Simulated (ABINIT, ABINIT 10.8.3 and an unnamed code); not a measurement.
## GaAs (F-43m): one GW calculation in two programs

At matched settings, how closely do two programs agree for GaAs (F-43m)?

Method: PBE and many-body steps on it, plane waves, in ABINIT 10.8.3 and the unnamed code.

## (1) The starting structure

Symmetry: F-43m, No. 216, cubic system. The conventional cell has a = 5.654 Å, b = 5.654 Å, c = 5.654 Å, α = 90.00°, β = 90.00°, γ = 90.00°. Nearest to Ga lie 4 As at 2.45 Å. Nearest to As lie 4 Ga at 2.45 Å. Farther neighbours are not listed.

The cell and positions come from the Crystallography Open Database and are kept as given unless a step says otherwise.

## (2) Empty states on the mesh, 4×4×4 mesh, 164 bands

This step: ABINIT 10.8.3; DFT, PBE, plane waves, norm-conserving pseudopotentials.

The sums over transitions need many empty states on a uniform mesh; this step solves for them.

File run.abi:

```
acell 3*1.0 Angstrom
rprim 
  0.000000000000 2.826850000000 2.826850000000
  2.826850000000 0.000000000000 2.826850000000
  2.826850000000 2.826850000000 0.000000000000
ntypat 2
znucl 31 33
natom 2
typat 1 2
xred 
  0.000000000000 0.000000000000 0.000000000000
  0.250000000000 0.250000000000 0.250000000000
pp_dirpath "pseudos"
pseudos "Ga.upf, As.upf"
ecut 45
ngkpt 4 4 4
nshiftk 1
shiftk 0 0 0
kptopt 1
chksymbreak 0
irdden 1
istwfk *1
nband 164
prtvol 0
optdriver 6
gwr_task "HDIAGO"
paral_kgb 0
occopt 1
indata_prefix "in"
outdata_prefix "out"
tmpdata_prefix "tmp"
```

Started as:

```console
$ OMP_NUM_THREADS=1 mpirun -n 4 abinit run.abi > log
```

Numbers of over 12 decimals in the logs are rounded to 6 here.

The log of the run:

```text
.Version 10.8.3 of ABINIT. v10.8.2 released Aug 2026.

 Symmetries : space group F-4 3 m (#216); Bravais cF (face-center cubic)
[... echo of the input left out ...]
== DATASET  1 ==================================================================
-   mpi_nproc: 4, omp_nthreads: 1 (-1 if OMP is not activated)

--- !DatasetInfo
iteration_state: {dtset: 1, }
dimensions: {natom: 2, nkpt: 8, mband: 164, nsppol: 1, nspinor: 1, nspden: 1, mpw: 4477, }
cutoff_energies: {ecut:  45.0, pawecutdg:  -1.0, }
[...]
Direct band gap semiconductor
 Fundamental gap:     0.508 (eV)
   VBM:     5.666 (eV) at k: [ 0.0000E+00,  0.0000E+00,  0.0000E+00]
   CBM:     6.174 (eV) at k: [ 0.0000E+00,  0.0000E+00,  0.0000E+00]
 Direct gap:         0.508 (eV) at k: [ 0.0000E+00,  0.0000E+00,  0.0000E+00]

== END DATASET(S) ==============================================================
================================================================================

 -outvars: echo values of variables after computation  --------
           etotal      0.0000000000E+00
            nband         164
             nkpt           8
          spgroup         216
 [... the other variables as echoed above ...]

 Calculation completed.
```

This step gave:

| Property | Result |
| --- | --- |
| gap | 0.5078 eV |
| k of the valence top | 0, 0, 0 |
| k of the conduction bottom | 0, 0, 0 |
| least direct gap | 0.5078 eV |
| k points computed | 8 |
| lowest point of the top converged band, above the valence top | 108.1874 eV |

On this mesh the gap is 0.508 eV.

The density comes from a self-consistent run that is not shown.

## (3) Screening, 4×4×4 mesh, 77 bands, screening to 141.5 eV

The RPA dielectric matrix is built and inverted for each q.

This step: RPA screening on PBE, plane waves, norm-conserving pseudopotentials.

run.abi: that of step 2 with these lines changed.

```diff
@@ -20,10 +20,11 @@
 chksymbreak 0
-irdden 1
 istwfk *1
-nband 164
-prtvol 0
-optdriver 6
-gwr_task "HDIAGO"
-paral_kgb 0
 occopt 1
+irdwfk 1
+optdriver 3
+nband 77
+ecuteps 5.2
+inclvkb 2
+awtr 1
+symchi 1
 indata_prefix "in"
```

The log of the run:

```text
.Version 10.8.3 of ABINIT. v10.8.2 released Aug 2026.

 Symmetries : space group F-4 3 m (#216); Bravais cF (face-center cubic)
[... echo of the input left out ...]
== DATASET  1 ==================================================================
-   mpi_nproc: 4, omp_nthreads: 1 (-1 if OMP is not activated)

--- !DatasetInfo
iteration_state: {dtset: 1, }
dimensions: {natom: 2, nkpt: 8, mband: 77, nsppol: 1, nspinor: 1, nspden: 1, mpw: 4477, }
cutoff_energies: {ecut:  45.0, pawecutdg:  -1.0, }
electrons: {nelect:   4.40000000E+01, charge:   0.00000000E+00, occopt:   1.00000000E+00, tsmear:   1.00000000E-02, }

 SCREENING: Calculation of the susceptibility and dielectric matrices

 Based on a program developped by R.W. Godby, V. Olevano, G. Onida, and L. Reining.
 Incorporated in ABINIT by V. Olevano, G.-M. Rignanese, and M. Torrent.
.Using double precision arithmetic ; gwpc =  8

[... cell and pseudopotentials left out ...]
--------------------------------------------------------------------------------

 ==== K-mesh for the wavefunctions ====
 Number of points in the irreducible wedge :     8
[... list of points left out ...]
 Together with 24 symmetry operations and time-reversal symmetry
 yields    64 points in the full Brillouin Zone.

 ==== Q-mesh for the screening function ====
 Number of points in the irreducible wedge :     8
[... list of points left out ...]
 Together with 24 symmetry operations and time-reversal symmetry
 yields    64 points in the full Brillouin Zone.

 setmesh: FFT mesh size selected  =    32x   32x   32
          total number of points  =        32768

 vcoul_init : cutoff-mode = AUXILIARY_FUNCTION
 q-points for optical limit:   1
     1)      0.000010    0.000020    0.000030

- screening: taking advantage of time-reversal symmetry
- Maximum band index for partially occupied states nbvw = 22
- Remaining bands to be divided among processors   nbcw = 55
- Number of bands treated by each node ~13

 Number of electrons calculated from density =   44.0000; Expected =   44.0000
 average of density, n =  0.144317
 r_s =    1.1827
 omega_plasma =   36.6450 [eV]

 calculating chi0 at frequencies [eV] :
  1    0.000000E+00    0.000000E+00
  2    0.000000E+00    3.664498E+01

--------------------------------------------------------------------------------
  q-point number  1        q = ( 0.000000, 0.000000, 0.000000) [r.l.u.]
--------------------------------------------------------------------------------
[... chi0 elements left out ...]
 For q-point:  0.000010 0.000020 0.000030
  dielectric constant = 140.2064
  dielectric constant without local fields = 149.5493

  Average fulfillment of the sum rule on Im[epsilon] for q-point    1 :     26.04  [%]
[... wings left out ...]
  q-point number  2        q = ( 0.250000, 0.000000, 0.000000) [r.l.u.]
--------------------------------------------------------------------------------
[... chi0 elements left out ...]
  Average fulfillment of the sum rule on Im[epsilon] for q-point    2 :     31.37  [%]

 [... 6 further q-points ...]
```

This step gave:

| Quantity | Value |
| --- | --- |
| ε∞ with local fields, on this mesh, along the program's q direction | 140.2 |
| the same without local fields | 149.5 |
| plasma frequency | 36.65 eV |
| plane waves in the screening matrix | 169 |

Local fields lower ε∞ by 6 %. The value itself is an artefact of the mesh, where one narrow direct gap carries too much weight.

## (4) ABINIT, norm-conserving, Godby-Needs plasmon pole

The self-energy is evaluated for the states that the input lists, and the levels follow from it, in one-shot runs by the linearised quasiparticle equation.

This step: G0W0 on PBE, plane waves, norm-conserving pseudopotentials.

run.abi: that of step 3 with these lines changed.

```diff
@@ -23,8 +23,15 @@
 irdwfk 1
-optdriver 3
+optdriver 4
 nband 77
+gwcalctyp 0
+ecutsigx 45
+symsigma 1
+nkptgw 1
+kptgw 
+  0.0000000000 0.0000000000 0.0000000000
+bdgw 
+  20 26
 ecuteps 5.2
-inclvkb 2
-awtr 1
-symchi 1
+irdscr 1
+ppmodel 1
 indata_prefix "in"
```

The log of the run:

```text
.Version 10.8.3 of ABINIT. v10.8.2 released Aug 2026.

 Symmetries : space group F-4 3 m (#216); Bravais cF (face-center cubic)
[... echo of the input left out ...]
== DATASET  1 ==================================================================
-   mpi_nproc: 4, omp_nthreads: 1 (-1 if OMP is not activated)

--- !DatasetInfo
iteration_state: {dtset: 1, }
dimensions: {natom: 2, nkpt: 8, mband: 77, nsppol: 1, nspinor: 1, nspden: 1, mpw: 4477, }
cutoff_energies: {ecut:  45.0, pawecutdg:  -1.0, }
electrons: {nelect:   4.40000000E+01, charge:   0.00000000E+00, occopt:   1.00000000E+00, tsmear:   1.00000000E-02, }

 SIGMA: Calculation of the GW corrections

 Based on a program developped by R.W. Godby, V. Olevano, G. Onida, and L. Reining.
 Incorporated in ABINIT by V. Olevano, G.-M. Rignanese, and M. Torrent.
.Using double precision arithmetic ; gwpc =  8

[... cell and pseudopotentials left out ...]
--------------------------------------------------------------------------------

 ==== K-mesh for the wavefunctions ====
 Number of points in the irreducible wedge :     8
[... list of points left out ...]
 Together with 24 symmetry operations and time-reversal symmetry
 yields    64 points in the full Brillouin Zone.

 ==== Q-mesh for screening function ====
 Number of points in the irreducible wedge :     8
[... list of points left out ...]
 Together with 24 symmetry operations and time-reversal symmetry
 yields    64 points in the full Brillouin Zone.

 vcoul_init : cutoff-mode = AUXILIARY_FUNCTION
 q-points for optical limit:   1
     1)      0.000010    0.000020    0.000030
 setmesh: FFT mesh size selected  =    45x   45x   45
          total number of points  =        91125

 Number of electrons calculated from density =   44.0000; Expected =   44.0000
 average of density, n =  0.144317
 r_s =    1.1827
 omega_plasma =   36.6450 [eV]

 === KS Band Gaps ===
  >>>> For spin  1
   Minimum direct gap =   0.5078 [eV], located at k-point      :   0.0000  0.0000  0.0000
   Fundamental gap    =   0.5078 [eV], Top of valence bands at :   0.0000  0.0000  0.0000
                                       Bottom of conduction at :   0.0000  0.0000  0.0000
 SIGMA fundamental parameters:
 PLASMON POLE MODEL  1
 number of plane-waves for SigmaX                 4477
 number of plane-waves for SigmaC and W            169
 number of plane-waves for wavefunctions          4477
 number of bands                                    77
 number of independent spin polarizations            1
 number of spinorial components                      1
 number of k-points in IBZ                           8
 number of q-points in IBZ                           8
 number of symmetry operations                      24
 number of k-points in BZ                           64
 number of q-points in BZ                           64
 number of frequencies for dSigma/dE                 9
 frequency step for dSigma/dE [eV]                0.25
 number of omega for Sigma on real axis              0
 max omega for Sigma on real axis  [eV]           0.00
 zcut for avoiding poles [eV]                     0.10

 EPSILON^-1 parameters (SCR file):
 dimension of the eps^-1 matrix on file            169
 dimension of the eps^-1 matrix used               169
 number of plane-waves for wavefunctions          4477
 number of bands                                    77
 number of q-points in IBZ                           8
 number of frequencies                               2
 number of real frequencies                          1
 number of imag frequencies                          1

 matrix elements of self-energy operator (all in [eV])

 Perturbative Calculation

--- !SelfEnergy_ee
iteration_state: {dtset: 1, }
kpoint     : [   0.000,    0.000,    0.000, ]
spin       : 1
KS_gap     :    0.508
QP_gap     :    1.161
Delta_QP_KS:    0.654
data: !SigmaeeData |
     Band     E0 <VxcDFT>   SigX SigC(E0)      Z dSigC/dE  Sig(E)    E-E0       E
       20   5.666 -14.357 -16.013   1.410   0.798  -0.254 -14.554  -0.197   5.470
       21   5.666 -14.357 -16.013   1.410   0.798  -0.254 -14.554  -0.197   5.470
       22   5.666 -14.357 -16.013   1.410   0.798  -0.254 -14.554  -0.197   5.470
       23   6.174 -14.700 -10.607  -3.523   0.802  -0.247 -14.243   0.457   6.631
       24   9.403 -11.528  -7.015  -4.130   0.802  -0.248 -11.221   0.307   9.710
       25   9.403 -11.528  -7.015  -4.130   0.802  -0.248 -11.221   0.307   9.710
       26   9.403 -11.528  -7.015  -4.130   0.802  -0.248 -11.221   0.307   9.710

== END DATASET(S) ==============================================================
================================================================================

 -outvars: echo values of variables after computation  --------
           etotal      0.0000000000E+00
            nband          77
             nkpt           8
          spgroup         216
 [... the other variables as echoed above ...]

 Calculation completed.
```

Numbers from this step:

```
G0W0 gap on the points computed              : 1.161 eV
starting gap on the mesh                     : 0.5078 eV
k of the valence top                         : 0, 0, 0
k of the conduction bottom                   : 0, 0, 0
Z at the valence top                         : 0.798
Z at the conduction bottom                   : 0.802
least direct G0W0 gap on the computed points : 1.161 eV
```

The gap on the mesh goes from 0.51 eV to 1.16 eV, a correction of +0.65 eV.

## (5) the unnamed code, norm-conserving, Godby-Needs plasmon pole

This step: unnamed code; G0W0 on PBE, plane waves, norm-conserving pseudopotentials.

Now the one-shot GW correction: screening in the RPA, then the self-energy of the levels asked for.

File input.yaml:

```yaml
crystal:
  lattice:
    - [0.0, 2.82685, 2.82685]
    - [2.82685, 0.0, 2.82685]
    - [2.82685, 2.82685, 0.0]
  atoms:
    - { symbol: Ga, position: [0.0, 0.0, 0.0] }
    - { symbol: As, position: [0.25, 0.25, 0.25] }
kpoints:
  mp_grid: { grid: [4, 4, 4] }
hamiltonian:
  xc: pbe
  pseudopotentials: { kind: nc, accuracy: stringent }
scf:
  occupations: { method: fixed }
gw:
  n_empty_bands: 55
  ecut_chi: 141.5
  qp_bands: [v2, c2]
  qp_kpoints: [[0.0, 0.0, 0.0]]
  screening: { model: godby_needs }
  pair_densities: pseudo
  plasmon_pole_fit_frequency: 36.645
basis:
  ecutwfc: 1224.51
```

Started as:

```console
$ dft run input.yaml --threads 4 --pin off --max-ram 7372MiB --backend cpu --events-out ev --progress --plain --runs-dir out
```

The log of the run:

```text
Warning: basis.ecutwfc = 1224.51 eV is below the records' recommended 1551.049016 eV, and the density's cutoff is lower with it unless basis.ecutrho_ratio is high enough to keep the records' density cutoff: compare with a run at a higher cutoff
Warning: basis.ecutrho_ratio 4 (ecutrho = 4898.04 eV, dense FFT grid 48×48×48): the grid does not resolve the core-correction charge of As (measure 0.10 e/Å^2.5); warned from 0.08. The energy and each atom's force then go with where the atoms sit on the grid: [figures from the program's tests cut] If this deck is also warned that a cutoff or its ratio is below what is recommended, mend that before anything below. First try basis.xc_grid, which is 1 on this run (the dense grid itself), where it is not refused (2, then 3). Above 1 the core-correction charge is laid on the exchange–correlation grid, and this warning is never given, whether or not the level is enough: [rest of the remark cut]
Engine: dft, aarch64-unknown-linux-gnu
Pseudopotentials: kind: nc
Pseudopotential: Ga, nc, valence charge 21, recommended cutoff 1551.049016 eV (normal), Ga.nc.paw (PseudoDojo's, or run here from an input of PseudoDojo's; its table is named by hamiltonian.pseudopotentials.accuracy)
Pseudopotential: As, nc, valence charge 23, recommended cutoff 1414.992085 eV (normal), As.nc.paw (PseudoDojo's, or run here from an input of PseudoDojo's; its table is named by hamiltonian.pseudopotentials.accuracy)
Functional definition: PBE
  parameter kappa = 0.804
  parameter beta = 0.066725
  exchange = pbe_x(kappa = kappa, mu = beta*pi^2/3)
  correlation = pbe_c(beta = beta)
Crystal: 2 atoms, lattice volume = 45.179 Å³
Basis set: ecut = 1224.51 eV, 4477 PW (Γ)
Bands: 27, of which v1, the nominal top of the filled ones, is band 22 counted from 1 (21 counted from 0)
Symmetry: 24 space group operations
Space group: F-43m (ITA 216), of the structure as read, at distance tolerance 3.6e-5 Å
k-points: 8 of 64 (time reversal used)
Non-local potential: Ga, projectors of the file, l = 0: 2, l = 1: 2, l = 2: 2
Non-local potential: As, projectors of the file, l = 0: 2, l = 1: 2, l = 2: 2
Initial density: superposition of atomic densities (chi_scale 0.1, normalization cell, long waves kept (reshape's long-wave potential 0.00 eV rms))
Initial wavefunctions: pseudopotential atomic-orbital guess
Functional: x = pbe(κ = 0.804, μ = 0.219515), c = pbe(β = 0.066725)
SCF iter   1: F=—  HF=-15063.973095 eV  |F-HF|=—  |Δ(HF+E_count)|=         —  Δρ=5.60e-2  dr2=8.67e-1  ethr=3.10e-3  ⟨swp⟩=4.8  Hψ=776  notcnv=0  defer=18
preconditioner: auto → none  [insulator: Δε(μ)=0.382 eV  Ē_g=16.993 eV  n_scr=14 (ndim 8)  ℏωp=23.4 eV  f_vac=0.114  ε∞_Penn≈2.9]
SCF iter   2: F=—  HF=-15063.738387 eV  |F-HF|=—  |Δ(HF+E_count)|=   2.35e-1  Δρ=2.09e-2  dr2=1.18e-1  ethr=1.97e-3  ⟨swp⟩=3.8  Hψ=470  notcnv=0  defer=19
SCF iter   3: F=—  HF=-15063.721437 eV  |F-HF|=—  |Δ(HF+E_count)|=   1.69e-2  Δρ=9.12e-3  dr2=1.87e-2  ethr=2.69e-4  ⟨swp⟩=2.8  Hψ=300  notcnv=0  defer=20
SCF iter   4: F=—  HF=-15063.720397 eV  |F-HF|=—  |Δ(HF+E_count)|=   1.04e-3  Δρ=1.22e-3  dr2=2.21e-4  ethr=4.25e-5  ⟨swp⟩=3.0  Hψ=333  notcnv=0  defer=20
SCF iter   5: F=—  HF=-15063.720459 eV  |F-HF|=—  |Δ(HF+E_count)|=   6.22e-5  Δρ=3.94e-4  dr2=2.16e-5  ethr=5.03e-7  ⟨swp⟩=2.0  Hψ=391  notcnv=0  defer=20
SCF iter   6: F=—  HF=-15063.720468 eV  |F-HF|=—  |Δ(HF+E_count)|=   9.49e-6  Δρ=8.13e-5  dr2=9.30e-7  ethr=4.90e-8  ⟨swp⟩=2.6  Hψ=360  notcnv=0  defer=19
SCF iter   7: F=-15063.720470 eV  HF=-15063.720470 eV  |F-HF|=5.77e-8  |Δ(HF+E_count)|=   1.75e-6  Δρ=1.05e-5  dr2=2.37e-8  ethr=2.27e-10  ⟨swp⟩=10.0  Hψ=925  notcnv=0
SCF 1 converged in 7 iterations: F = -15063.720470 eV  dr2 = 2.37e-8
NSCF: frozen V_eff on 8 k-points
G₀W₀ screening: q 1/8
[... further progress lines ...]
NSCF: frozen V_eff on 1 k-points
SCF converged after 7 iterations
Free energy (F): -15063.720470 eV
Harris-Foulkes:  -15063.720470 eV  (|F-HF|=5.77e-8)
Internal energy: -15063.720470 eV  (E = F + TS)
E sigma→0 (E₀):  -15063.720470 eV
Fermi energy:    9.867946 eV
--- Per-component energies (eV) ---
  E_band       = -2101.201724
  E_kinetic    = 6982.753822
  E_local      = -16736.382795  (includes V_loc(G=0)·N_el)
  E_nonlocal   = -3718.706381
  E_hartree    = 6515.042173
  E_xc         = -1456.379333
  E_vxc        = -1658.949495  (∫ρ·V_xc dr)
  E_ewald      = -6650.047956
  E_smearing   = -0.000000  (= −TS)
  E_closure    = -0.000000  (closes the sum)
  Σ components = -15063.720470   (vs F -15063.720470, Δ=0.00e0)
--- Band table (eV; the first three rows and the last of 8) ---
  k-point 0: bands = [... 18 lower, -2.8648, 9.8679, 9.8679, 9.8679, 10.3667, 13.5766, 13.5766, 13.5766, ... 1 higher]
  k-point 1: bands = [... 18 lower, -2.1725, 5.7170, 9.1868, 9.1868, 11.3000, 14.4473, 14.4473, 15.8219, ... 1 higher]
  k-point 2: bands = [... 18 lower, -1.0975, 3.2119, 8.7214, 8.7214, 10.8496, 14.4883, 14.4883, 17.6216, ... 1 higher]
  k-point 7: bands = [... 18 lower, -0.2958, 3.2113, 6.3251, 6.5142, 14.4788, 14.5858, 15.2585, 15.9065, ... 1 higher]
--- G₀W₀: ω_p = 36.6450 eV, 64 q-points, 55 empty bands' worth ---
  eigenvalues of the whole cell's RPA ε∞ on this k-mesh (on a slab, of 1 + 4πα/V) = 146.0664, 146.0664, 146.0664; static W/v taken at q = 0 is 0.006846
  GN-PPA: 376708/1898179 pairs with Re ω̃² < 0 across q-mesh
  bands read: the sum over 77 bands ends inside a degenerate multiplet in 2 slots, whose members it reads at an even weight; the widest, k=1: bands 77 to 78 (counted from 1) at 1/2 each
    ik  band        ε_KS         Σx   Σc(E_QP)       V_xc       Z   E_QP_lin       E_QP  E_QP is
     0    21      9.8679   -16.1478     1.5371   -14.3419  0.7950     9.5987     9.5990  root
     0    22      9.8679   -16.1478     1.5371   -14.3419  0.7950     9.5987     9.5990  root
     0    23     10.3667   -10.6304    -3.6838   -14.7142  0.7997    10.7675    10.7667  root
     0    24     13.5766    -7.0504    -4.2375   -11.5323  0.7992    13.8213    13.8209  root
```

It took 5.4 s on 4 threads; peak memory 0.55 GiB; 20 s of CPU time.

In the SCF lines HF is the Harris–Foulkes energy and dr2 the Hartree energy of the density residual, in eV; the loop may stop once dr2 is under the threshold and the program's other checks hold. Hψ counts applications of the Hamiltonian.

Numbers from this step:

```
G0W0 gap on the points computed : 1.168 eV
starting gap on the mesh        : 0.4987 eV
Z at the valence top            : 0.7950
Z at the conduction bottom      : 0.7997
k of the valence top            : 0, 0, 0
k of the conduction bottom      : 0, 0, 0
gap by the linearised equation  : 1.169 eV
```

Against G0W0 in ABINIT (4×4×4 mesh, 77 bands, screening to 141.5 eV, Godby-Needs plasmon pole), the gap moves by +0.007 eV.

[end of part 1 of 2]

[Paths, hosts, dates, memory and timing lines, banners, echoed tables and standing remarks are left out of the program output.]

[Logs are printed without paths, hosts, clocks, repeated set-up lines and the standing remarks that a program may print on its own settings, such as how far it seeks lower states.]

[Runs of the session that timed out or met a known fault of the program may be left out.]

[Hosts, paths, dates, database ids (printed as entryN), source tags and the programs' standing remarks are cut or masked in the printed files.]

[G0W0 gaps are taken among the corrected bands and points alone; a level outside them can change the order at an edge.]

[Where the unnamed code stands beside ABINIT at settings called matched, ABINIT's density can come from a denser mesh and the files from another edition; pairs whose starting gaps differed by over 0.03 eV were left out, so agreement reads better than it is.]
